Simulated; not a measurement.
# LiVS2: which magnetic order is lowest, part 2 of 2

Does LiVS2 prefer parallel or opposed moments?

Plane-wave spin-polarised DFT; first run at LDA with U = 3.2 eV on V d; each input names its own settings.

So far, largest site moment (μB): step 2 (order 1, typed as ferro +) 1.76; step 3 (start 2: antiferro q=(0,1/2,1/2) +−) 1.69; step 4 (start 3: antiferro q=(0,1/2,0) +−) 1.69.

In doubt: couplings from runs with rigid moments are approximate, which bears on exchange couplings and what follows from them.

## Step 5: Start 4: antiferro q=(0,0,1/2) +−

Level of this step: LDA with U = 3.2 eV on V d; plane-wave spin-polarised DFT, collinear, default PAW files, self-consistent single point.

To compare like with like, the orbital state of the lowest run so far is carried over.

The cell is doubled to 8 atoms to hold this order.

This run holds the same structure in another cell (b 6.761 → 3.380 Å, c 6.138 → 12.276 Å).

input.yaml reads:

```yaml
crystal:
  lattice:
    - [3.3803, 0.0, 0.0]
    - [-1.69015, 2.9274256724, 0.0]
    - [0.0, 0.0, 12.2762]
  atoms:
    - { symbol: Li, position: [0.0, 0.0, 0.25] }
    - { symbol: Li, position: [0.0, 0.0, 0.75] }
    - { symbol: V, position: [0.0, 0.0, 0.0], spin: 2.0 }
    - { symbol: V, position: [0.0, 0.0, 0.5], spin: -2.0 }
    - { symbol: S, position: [0.3333333333, 0.6666666667, 0.1175] }
    - { symbol: S, position: [0.3333333333, 0.6666666667, 0.6175] }
    - { symbol: S, position: [0.6666666667, 0.3333333333, 0.3825] }
    - { symbol: S, position: [0.6666666667, 0.3333333333, 0.8825] }
magnetization:
  spin_polarized: true
kpoints:
  mp_grid: { grid: [10, 10, 3] }
hamiltonian:
  xc: lda
  hubbard:
    occupation_matrices:
      a1_more:
        matrix:
          - [0.206, 0.0, -0.0896, 0.1519, 0.0]
          - [0.0, 0.6089, 0.0, 0.0, -0.2872]
          - [-0.0896, 0.0, 0.5815, -0.2659, 0.0]
          - [0.1519, 0.0, -0.2659, 0.7001, 0.0]
          - [0.0, -0.2872, 0.0, 0.0, 0.7378]
      a1_less:
        matrix:
          - [0.1042, 0.0, -0.0077, -0.0083, 0.0]
          - [0.0, 0.2422, 0.0, 0.0, 0.0904]
          - [-0.0077, 0.0, 0.2175, 0.0844, 0.0]
          - [-0.0083, 0.0, 0.0844, 0.1267, 0.0]
          - [0.0, 0.0904, 0.0, 0.0, 0.1223]
    sites:
      - { site: 2, l: d, u_eff: 3.2, starting_ns: [{ spin: up, occupation_matrix: a1_more }, { spin: down, occupation_matrix: a1_less }] }
      - { site: 3, l: d, u_eff: 3.2, starting_ns: [{ spin: up, occupation_matrix: a1_less }, { spin: down, occupation_matrix: a1_more }] }
scf:
  occupations: { method: fermi_dirac, width: 0.1 }
  lower_state_search: "off"
checkpoint:
  write: ground.run
  compress: false
  write_wavefunctions: false
  write_every: 100000
```

Command:

```
dft run input.yaml --threads 2 --pin off --max-ram 5120MiB --backend cpu --events-out ev --progress --plain --runs-dir out
```

Numbers of over 12 decimals in the logs are rounded to 6 here.

The log of the run:

```text
Warning: crystal.symmetry: narrowed to the stabiliser of the occupation matrices — unitary ops 12 → 4, anti-unitary 12 → 4; lowered by the specified shells (site 2, l: d), (site 3, l: d); largest admitted image defect 2.2e-16, smallest excluded 2.3e-1 — at a splitting's scale: the group the occupation matrices' own texture admits
[...]
Crystal: 8 atoms, lattice volume = 121.480 Å³
[...]
Free energy (F): -9606.264020 eV
[...]
Internal energy: -9606.257643 eV  (E = F + TS)
E sigma→0 (E₀):  -9606.260831 eV
Entropy (-TS):   -0.006377 eV (-0.797 meV/atom)
Fermi energy:    8.634352 eV
[...]
--- Specified on-site occupations, and those of the state reported ---
  electrons in the specified blocks: 7.2944 specified, 7.2855 found
[...]
Occupation matrices written to <dir>
[key lines of the parts left out:]
SCF converged after 18 iterations
Magnetization: 0.0000 μB (28.0000 up, 28.0000 down)
```

Elapsed: 23 s, on 2 threads of Arm Neoverse V2, shared host; peak memory 0.8 GiB; 45 s of CPU time.

The run ends antiferromagnetic, with moments up to 1.76 μB, 0.179 meV an atom above the first run in free energy.

## Step 6: Start 5: ferro +

An open shell under U can end in several orbital states, so this order is run again from the occupation matrices of the lowest run so far.

input.yaml reads:

```yaml
crystal:
  lattice:
    - [3.3803, 0.0, 0.0]
    - [-1.69015, 2.9274256724, 0.0]
    - [0.0, 0.0, 6.1381]
  atoms:
    - { symbol: Li, position: [0.0, 0.0, 0.5] }
    - { symbol: V, position: [0.0, 0.0, 0.0], spin: 2.0 }
    - { symbol: S, position: [0.3333333333, 0.6666666667, 0.235] }
    - { symbol: S, position: [0.6666666667, 0.3333333333, 0.765] }
magnetization:
  spin_polarized: true
kpoints:
  mp_grid: { grid: [10, 10, 6] }
hamiltonian:
  xc: lda
  hubbard:
    occupation_matrices:
      a1_more:
        matrix:
          - [0.206, 0.0, -0.0896, 0.1519, 0.0]
          - [0.0, 0.6089, 0.0, 0.0, -0.2872]
          - [-0.0896, 0.0, 0.5815, -0.2659, 0.0]
          - [0.1519, 0.0, -0.2659, 0.7001, 0.0]
          - [0.0, -0.2872, 0.0, 0.0, 0.7378]
      a1_less:
        matrix:
          - [0.1042, 0.0, -0.0077, -0.0083, 0.0]
          - [0.0, 0.2422, 0.0, 0.0, 0.0904]
          - [-0.0077, 0.0, 0.2175, 0.0844, 0.0]
          - [-0.0083, 0.0, 0.0844, 0.1267, 0.0]
          - [0.0, 0.0904, 0.0, 0.0, 0.1223]
    sites:
      - { site: 1, l: d, u_eff: 3.2, starting_ns: [{ spin: up, occupation_matrix: a1_more }, { spin: down, occupation_matrix: a1_less }] }
scf:
  occupations: { method: fermi_dirac, width: 0.1 }
  lower_state_search: "off"
checkpoint:
  write: ground.run
  compress: false
  write_wavefunctions: false
  write_every: 100000
```

The log of the run:

```text
[...]
Crystal: 4 atoms, lattice volume = 60.740 Å³
Basis set: ecut = 420 eV, 1185 PW (Γ)
Bands: 19, of which v1, the nominal top of the filled ones, is band 14 counted from 1 (13 counted from 0)
Symmetry: 4 space group operations
k-points: 172 of 600
[...]
Starting moments: Σ|m| = 2 μB on 1 of 4 sites
[...]
Free energy (F): -4803.132725 eV
[...]
Internal energy: -4803.128500 eV  (E = F + TS)
E sigma→0 (E₀):  -4803.130613 eV
Entropy (-TS):   -0.004225 eV (-1.056 meV/atom)
Fermi energy:    8.594013 eV
[...]
--- Specified on-site occupations, and those of the state reported ---
  electrons in the specified blocks: 3.6472 specified, 3.6433 found
[...]
Occupation matrices written to <dir>
[key lines of the parts left out:]
SCF converged after 18 iterations
Magnetization: 2.0007 μB (15.0003 up, 12.9997 down)
```

It took 20 s on 2 threads; peak memory 0.6 GiB.

The run ends ferromagnetic, with moments up to 1.76 μB.

It ends on the same state as the earlier run of this order.

## Step 7: Ranking

Lowest of the starts tried; no proof of the ground state. Ranking, by row:

| typed order | final state | order kept | energy over the lowest (meV an atom) | energy (meV a magnetic atom) | largest moment (μB) | net moment (μB a cell) | atoms |
| --- | --- | --- | --- | --- | --- | --- | --- |
| antiferro q=(0,1/2,1/2) +- | antiferromagnetic | yes | 0 | 0 | 1.692 | 0 | 8 |
| antiferro q=(0,1/2,0) +- | antiferromagnetic | yes | 0.086 | 0.345 | 1.693 | 0 | 8 |
| ferro + | ferromagnetic | yes | 6.336 | 25.34 | 1.763 | 2.001 | 4 |
| antiferro q=(0,0,1/2) +- | antiferromagnetic | yes | 6.515 | 26.06 | 1.758 | 0 | 8 |

## Step 8: Do the couplings give these energies?

Couplings from a run on the lowest state (rigid moments), the nearest shells, then any above a tenth of the largest J:

| pair | distance (Å) | mean J (meV) | range within the shell (meV) |
| --- | --- | --- | --- |
| V–V | 3.38 | -1.78 | 6.6 |
| V–V | 5.85 | -0.364 | 0.13 |
| V–V | 6.14 | -0.118 | 0 |
| V–V | 6.76 | -0.869 | 0.18 |
| V–V | 7.01 | 0.0649 | 0.043 |
| V–V | 8.48 | -0.0255 | 0.036 |
| V–V | 8.94 | -0.0205 | 0.039 |
| V–V | 9.13 | 0.00829 | 0.023 |

With E = −Σ J e·e over ordered pairs, summed pair by pair out to 11.71 Å, the orders cost (meV a magnetic atom):

| typed order | self-consistent | from the couplings |
| --- | --- | --- |
| antiferro q=(0,1/2,1/2) +- | 0.0 | 0.0 |
| antiferro q=(0,1/2,0) +- | 0.3 | 0.3 |
| ferro + | 25.3 | 35.1 |
| antiferro q=(0,0,1/2) +- | 26.1 | 35.9 |

## Step 9: Results

```
lowest state found                : antiferromagnetic (typed antiferro q=(0,1/2,1/2) +−)
largest site moment in that state : 1.69 μB
net moment a cell in that state   : 0 μB
next state                        : antiferromagnetic, 0.345 meV a magnetic atom higher
```

**Reading.** Of the runs that finished, the antiferromagnetic state from the start «antiferro q=(0,1/2,1/2) +−» lies lowest, with moments up to 1.69 μB, 0.34 meV a magnetic atom below the next, another antiferromagnetic state. The two lowest states lie so close that the mesh, the functional or spin–orbit coupling could swap them. The moments on V change by no more than 5 % between the orders, so they keep their size. The couplings rank the orders as the self-consistent runs do; the largest miss is 9.87 meV, on an order at 26.1 meV. These are free energies at a smearing of 0.1 eV; extrapolated to zero width the step to the next state is 0.544 meV a magnetic atom.

To bear in mind: The k meshes of the cells are not all equivalent, which blurs small differences. Only 4 distinct end states were reached, which is no proof of the ground state: further patterns and wavevectors are not in the ranking. The cell is a database entry; whether it is the phase that this substance takes at low temperature was not checked, so the results belong to this structure alone. The program's own search for lower states was off in the run that this rests on.

[Logs and program files are shortened in this print: banners, set-up blocks, solver, clock and traceback lines can be left out without a mark of their own.]

[Logs are printed without paths, hosts, clocks, repeated set-up lines and the standing remarks that a program may print on its own settings, such as how far it seeks lower states.]

[Hosts, paths, dates, database ids (printed as entryN), source tags and the programs' standing remarks are cut or masked in the printed files.]

[Where a cell is said to come from a database of computed structures, the database is the Materials Project.]
